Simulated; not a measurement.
# FeO: which magnetic order is lowest

Wanted: the moments of FeO and the energy of each order that was tried.

Calculated with an electronic-structure code; LDA with U = 5.85 eV on Fe d; plane-wave spin-polarised DFT, collinear, default PAW files, self-consistent single point.

Most raw output is cut from this account.

## Step 1: Starting point

It takes space group C2/m (No. 12, monoclinic). Conventional cell: a = 5.365 Å, b = 3.049 Å, c = 5.275 Å, α = 90.00°, β = 92.55°, γ = 90.00°. Fe has 6 O at 2.19 to 2.30 Å nearest. Fe has 6 O at 2.17 to 2.21 Å nearest. O has 6 Fe at 2.17 to 2.30 Å nearest. Farther neighbours and most contacts between anions are not listed.

## Step 2: Run 1 (ferro ++)

A self-consistent run from these starting moments shows which magnetic state they lead to.

All moments start parallel, the simplest order.

File input.yaml:

```yaml
crystal:
  lattice:
    - [2.682362, -1.52443, 0.0]
    - [2.682362, 1.52443, 0.0]
    - [-0.234311, 0.0, 5.269449]
  atoms:
    - { symbol: Fe, position: [0.0, 0.0, 0.0], spin: 4.0 }
    - { symbol: Fe, position: [0.0, 0.0, 0.5], spin: 4.0 }
    - { symbol: O, position: [0.664533, 0.664533, 0.255701] }
    - { symbol: O, position: [0.335467, 0.335467, 0.744299] }
magnetization:
  spin_polarized: true
kpoints:
  mp_grid: { grid: [8, 8, 4] }
hamiltonian:
  xc: lda
  hubbard: { sites: [{ species: Fe, l: d, u_eff: 5.85 }] }
scf:
  occupations: { method: fermi_dirac, width: 0.05 }
checkpoint:
  write: ground.run
  compress: false
  write_wavefunctions: false
  write_every: 100000
```

The run is started by

```
dft run input.yaml --threads 2 --pin off --max-ram 5120MiB --backend cpu --events-out ev --progress --plain --runs-dir out
```

Wall time 2.3 min (2 threads of Arm Neoverse V2, shared host); peak memory 1.2 GiB.

Site moment by atom:

```tsv
atom	site moment (μB)
Fe1	3.47
Fe2	-3.45
O3	0.00
O4	0.00
```

The run ends antiferromagnetic, with moments up to 3.47 μB; some typed moments turned over.

## Step 3: Run 2 (antiferro q=(0,0,1/2) +−+−)

Wavevectors q are in fractions of the reciprocal vectors of the first cell as typed.

Opposed moments come next; the k mesh has the same density, so that energies compare.

To compare like with like, the orbital state of the lowest run so far is carried over.

This order needs a doubled cell of 8 atoms.

File input.yaml:

```yaml
crystal:
  lattice:
    - [2.682362, -1.52443, 0.0]
    - [2.682362, 1.52443, 0.0]
    - [-0.468622, 0.0, 10.538898]
  atoms:
    - { symbol: Fe, position: [0.0, 0.0, 0.0], spin: 4.0 }
    - { symbol: Fe, position: [0.0, 0.0, 0.5], spin: -4.0 }
    - { symbol: Fe, position: [0.0, 0.0, 0.25], spin: 4.0 }
    - { symbol: Fe, position: [0.0, 0.0, 0.75], spin: -4.0 }
    - { symbol: O, position: [0.664533, 0.664533, 0.1278505] }
    - { symbol: O, position: [0.664533, 0.664533, 0.6278505] }
    - { symbol: O, position: [0.335467, 0.335467, 0.3721495] }
    - { symbol: O, position: [0.335467, 0.335467, 0.8721495] }
magnetization:
  spin_polarized: true
kpoints:
  mp_grid: { grid: [8, 8, 2] }
hamiltonian:
  xc: lda
  hubbard:
    occupation_matrices:
      a0_more:
        matrix:
          - [0.9963, -0.0003, 0.0, 0.001, 0.0]
          - [-0.0003, 0.9959, 0.0, -0.001, 0.0]
          - [0.0, 0.0, 0.9958, 0.0, 0.0014]
          - [0.001, -0.001, 0.0, 0.9968, 0.0]
          - [0.0, 0.0, 0.0014, 0.0, 0.9971]
      a0_less:
        matrix:
          - [0.5216, 0.2888, 0.0, -0.3733, 0.0]
          - [0.2888, 0.2406, 0.0, -0.1965, 0.0]
          - [0.0, 0.0, 0.1, 0.0, -0.037]
          - [-0.3733, -0.1965, 0.0, 0.354, 0.0]
          - [0.0, 0.0, -0.037, 0.0, 0.0542]
      a1_more:
        matrix:
          - [0.9917, -0.0009, 0.0, -0.001, 0.0]
          - [-0.0009, 0.9953, 0.0, 0.0016, 0.0]
          - [0.0, 0.0, 0.9959, 0.0, -0.0015]
          - [-0.001, 0.0016, 0.0, 0.9967, 0.0]
          - [0.0, 0.0, -0.0015, 0.0, 0.997]
      a1_less:
        matrix:
          - [0.8917, 0.1506, 0.0, 0.2329, 0.0]
          - [0.1506, 0.1191, 0.0, 0.0024, 0.0]
          - [0.0, 0.0, 0.0757, 0.0, 0.0339]
          - [0.2329, 0.0024, 0.0, 0.1266, 0.0]
          - [0.0, 0.0, 0.0339, 0.0, 0.0628]
    sites:
      - { site: 0, l: d, u_eff: 5.85, starting_ns: [{ spin: up, occupation_matrix: a0_more }, { spin: down, occupation_matrix: a0_less }] }
      - { site: 1, l: d, u_eff: 5.85, starting_ns: [{ spin: up, occupation_matrix: a0_less }, { spin: down, occupation_matrix: a0_more }] }
      - { site: 2, l: d, u_eff: 5.85, starting_ns: [{ spin: up, occupation_matrix: a1_more }, { spin: down, occupation_matrix: a1_less }] }
      - { site: 3, l: d, u_eff: 5.85, starting_ns: [{ spin: up, occupation_matrix: a1_less }, { spin: down, occupation_matrix: a1_more }] }
scf:
  occupations: { method: fermi_dirac, width: 0.05 }
  lower_state_search: "off"
checkpoint:
  write: ground.run
  compress: false
  write_wavefunctions: false
  write_every: 100000
```

Elapsed: 74 s, on 2 threads; peak memory 0.98 GiB.

Site moment by atom:

```tsv
atom	site moment (μB)
Fe1	3.48
Fe2	-3.48
Fe3	3.47
Fe4	-3.47
O5	0.16
O6	-0.16
O7	0.00
O8	0.00
```

The run ends antiferromagnetic, with moments up to 3.48 μB, 7.04 meV an atom above the first run in free energy.

## Step 4: Start 3: antiferro +−

To compare like with like, the orbital state of the lowest run so far is carried over.

input.yaml, as its differences from that of step 3:

```diff
@@ -4,3 +4,3 @@
     - [2.682362, 1.52443, 0.0]
-    - [-0.468622, 0.0, 10.538898]
+    - [-0.234311, 0.0, 5.269449]
   atoms:
@@ -8,8 +8,4 @@
     - { symbol: Fe, position: [0.0, 0.0, 0.5], spin: -4.0 }
-    - { symbol: Fe, position: [0.0, 0.0, 0.25], spin: 4.0 }
-    - { symbol: Fe, position: [0.0, 0.0, 0.75], spin: -4.0 }
-    - { symbol: O, position: [0.664533, 0.664533, 0.1278505] }
-    - { symbol: O, position: [0.664533, 0.664533, 0.6278505] }
-    - { symbol: O, position: [0.335467, 0.335467, 0.3721495] }
-    - { symbol: O, position: [0.335467, 0.335467, 0.8721495] }
+    - { symbol: O, position: [0.664533, 0.664533, 0.255701] }
+    - { symbol: O, position: [0.335467, 0.335467, 0.744299] }
 magnetization:
@@ -17,3 +13,3 @@
 kpoints:
-  mp_grid: { grid: [8, 8, 2] }
+  mp_grid: { grid: [8, 8, 4] }
 hamiltonian:
@@ -52,5 +48,3 @@
       - { site: 0, l: d, u_eff: 5.85, starting_ns: [{ spin: up, occupation_matrix: a0_more }, { spin: down, occupation_matrix: a0_less }] }
-      - { site: 1, l: d, u_eff: 5.85, starting_ns: [{ spin: up, occupation_matrix: a0_less }, { spin: down, occupation_matrix: a0_more }] }
-      - { site: 2, l: d, u_eff: 5.85, starting_ns: [{ spin: up, occupation_matrix: a1_more }, { spin: down, occupation_matrix: a1_less }] }
-      - { site: 3, l: d, u_eff: 5.85, starting_ns: [{ spin: up, occupation_matrix: a1_less }, { spin: down, occupation_matrix: a1_more }] }
+      - { site: 1, l: d, u_eff: 5.85, starting_ns: [{ spin: up, occupation_matrix: a1_less }, { spin: down, occupation_matrix: a1_more }] }
 scf:
```

The job ended after 6.8 s (2 threads; peak memory 0.45 GiB).

Site moment by atom:

```tsv
atom	site moment (μB)
Fe1	3.47
Fe2	-3.45
O3	0.00
O4	0.00
```

The run ends antiferromagnetic, with moments up to 3.47 μB.

## Step 5: Order 4, typed as antiferro q=(1/2,1/2,0) +−+−

The shells start from the occupation matrices of the lowest run so far, in the hope that the orders share one orbital state.

The cell is doubled to 8 atoms to hold this order.

input.yaml, as its differences from that of step 4:

```diff
@@ -2,4 +2,4 @@
   lattice:
-    - [2.682362, -1.52443, 0.0]
-    - [2.682362, 1.52443, 0.0]
+    - [5.364724, -3.04886, 0.0]
+    - [5.364724, 0.0, 0.0]
     - [-0.234311, 0.0, 5.269449]
@@ -7,5 +7,9 @@
     - { symbol: Fe, position: [0.0, 0.0, 0.0], spin: 4.0 }
-    - { symbol: Fe, position: [0.0, 0.0, 0.5], spin: -4.0 }
-    - { symbol: O, position: [0.664533, 0.664533, 0.255701] }
-    - { symbol: O, position: [0.335467, 0.335467, 0.744299] }
+    - { symbol: Fe, position: [0.5, 0.0, 0.0], spin: -4.0 }
+    - { symbol: Fe, position: [0.0, 0.0, 0.5], spin: 4.0 }
+    - { symbol: Fe, position: [0.5, 0.0, 0.5], spin: -4.0 }
+    - { symbol: O, position: [0.0, 0.664533, 0.255701] }
+    - { symbol: O, position: [0.5, 0.664533, 0.255701] }
+    - { symbol: O, position: [0.0, 0.335467, 0.744299] }
+    - { symbol: O, position: [0.5, 0.335467, 0.744299] }
 magnetization:
@@ -13,3 +17,3 @@
 kpoints:
-  mp_grid: { grid: [8, 8, 4] }
+  mp_grid: { grid: [4, 8, 4] }
 hamiltonian:
@@ -48,3 +52,5 @@
       - { site: 0, l: d, u_eff: 5.85, starting_ns: [{ spin: up, occupation_matrix: a0_more }, { spin: down, occupation_matrix: a0_less }] }
-      - { site: 1, l: d, u_eff: 5.85, starting_ns: [{ spin: up, occupation_matrix: a1_less }, { spin: down, occupation_matrix: a1_more }] }
+      - { site: 1, l: d, u_eff: 5.85, starting_ns: [{ spin: up, occupation_matrix: a0_less }, { spin: down, occupation_matrix: a0_more }] }
+      - { site: 2, l: d, u_eff: 5.85, starting_ns: [{ spin: up, occupation_matrix: a1_more }, { spin: down, occupation_matrix: a1_less }] }
+      - { site: 3, l: d, u_eff: 5.85, starting_ns: [{ spin: up, occupation_matrix: a1_less }, { spin: down, occupation_matrix: a1_more }] }
 scf:
```

Elapsed: 25 s, on 2 threads; peak memory 0.64 GiB; 48 s of CPU time.

The run ends antiferromagnetic, with moments up to 3.47 μB, 2.04 meV an atom above the first run in free energy.

## Step 6: Run 5 (antiferro q=(1/2,1/2,1/2) +−+−)

To compare like with like, the orbital state of the lowest run so far is carried over.

The cell is doubled to 8 atoms to hold this order.

This run holds the same structure in another cell (c 5.275 → 6.007 Å, α 92.5 → 66.0°, β 92.2 → 61.3°).

input.yaml, as its differences from that of step 5:

```diff
@@ -4,3 +4,3 @@
     - [5.364724, 0.0, 0.0]
-    - [-0.234311, 0.0, 5.269449]
+    - [2.448051, -1.52443, 5.269449]
   atoms:
@@ -8,8 +8,8 @@
     - { symbol: Fe, position: [0.5, 0.0, 0.0], spin: -4.0 }
-    - { symbol: Fe, position: [0.0, 0.0, 0.5], spin: 4.0 }
-    - { symbol: Fe, position: [0.5, 0.0, 0.5], spin: -4.0 }
-    - { symbol: O, position: [0.0, 0.664533, 0.255701] }
-    - { symbol: O, position: [0.5, 0.664533, 0.255701] }
-    - { symbol: O, position: [0.0, 0.335467, 0.744299] }
-    - { symbol: O, position: [0.5, 0.335467, 0.744299] }
+    - { symbol: Fe, position: [0.75, 0.0, 0.5], spin: 4.0 }
+    - { symbol: Fe, position: [0.25, 0.0, 0.5], spin: -4.0 }
+    - { symbol: O, position: [0.8721495, 0.664533, 0.255701] }
+    - { symbol: O, position: [0.3721495, 0.664533, 0.255701] }
+    - { symbol: O, position: [0.6278505, 0.335467, 0.744299] }
+    - { symbol: O, position: [0.1278505, 0.335467, 0.744299] }
 magnetization:
@@ -17,3 +17,3 @@
 kpoints:
-  mp_grid: { grid: [4, 8, 4] }
+  mp_grid: { grid: [8, 8, 8] }
 hamiltonian:
```

Wall time 2.2 min (2 threads); peak memory 1.2 GiB; 4.3 min of CPU time.

The run ends antiferromagnetic, with moments up to 3.48 μB, 11.8 meV an atom above the first run in free energy.

## Step 7: The states side by side

Lowest of the starts tried; no proof of the ground state; «order kept» is no where a typed moment turned over or fell under 0.15 μB. Ranking, by row:

```tsv
typed order	final state	order kept	energy over the lowest (meV an atom)	energy (meV a magnetic atom)	largest moment (μB)	net moment (μB a cell)	atoms
ferro ++	antiferromagnetic	no	0	0	3.47	0	4
antiferro +-	antiferromagnetic	yes	0.001	0.001	3.47	0	4
antiferro q=(1/2,1/2,0) +-+-	antiferromagnetic	yes	2.04	4.08	3.474	0	8
antiferro q=(0,0,1/2) +-+-	antiferromagnetic	yes	7.036	14.07	3.484	0	8
antiferro q=(1/2,1/2,1/2) +-+-	antiferromagnetic	yes	11.85	23.7	3.48	0	8
```

## Step 8: What came out

| Property | Result |
| --- | --- |
| lowest state found | antiferromagnetic (typed ferro ++) |
| largest site moment in that state | 3.47 μB |
| net moment a cell in that state | 0 μB |
| next state | antiferromagnetic, 4.08 meV a magnetic atom higher |

Of the runs that finished, the antiferromagnetic state from the start «ferro ++» lies lowest, with moments up to 3.47 μB, 4.1 meV a magnetic atom below the next, another antiferromagnetic state. 1 of 5 starts lost or turned typed moments, so their energies belong to the state reached, not the one typed. The moments on Fe change by no more than 1 % between the orders, so they keep their size.

Caveats: The k meshes of the cells are not all equivalent, which blurs small differences. Only 4 distinct end states were reached, which is no proof of the ground state: further patterns and wavevectors are not in the ranking. The cell is a computed entry of a database, at its computed volume; whether it is the phase that this substance takes at low temperature was not checked, so the results belong to this structure alone.

[Logs and program files are shortened in this print: banners, set-up blocks, solver, clock and traceback lines can be left out without a mark of their own.]

[Logs are printed without paths, hosts, clocks, repeated set-up lines and the standing remarks that a program may print on its own settings, such as how far it seeks lower states.]

[Hosts, paths, dates, database ids (printed as entryN), source tags and the programs' standing remarks are cut or masked in the printed files.]

[Where a cell is said to come from a database of computed structures, the database is the Materials Project.]
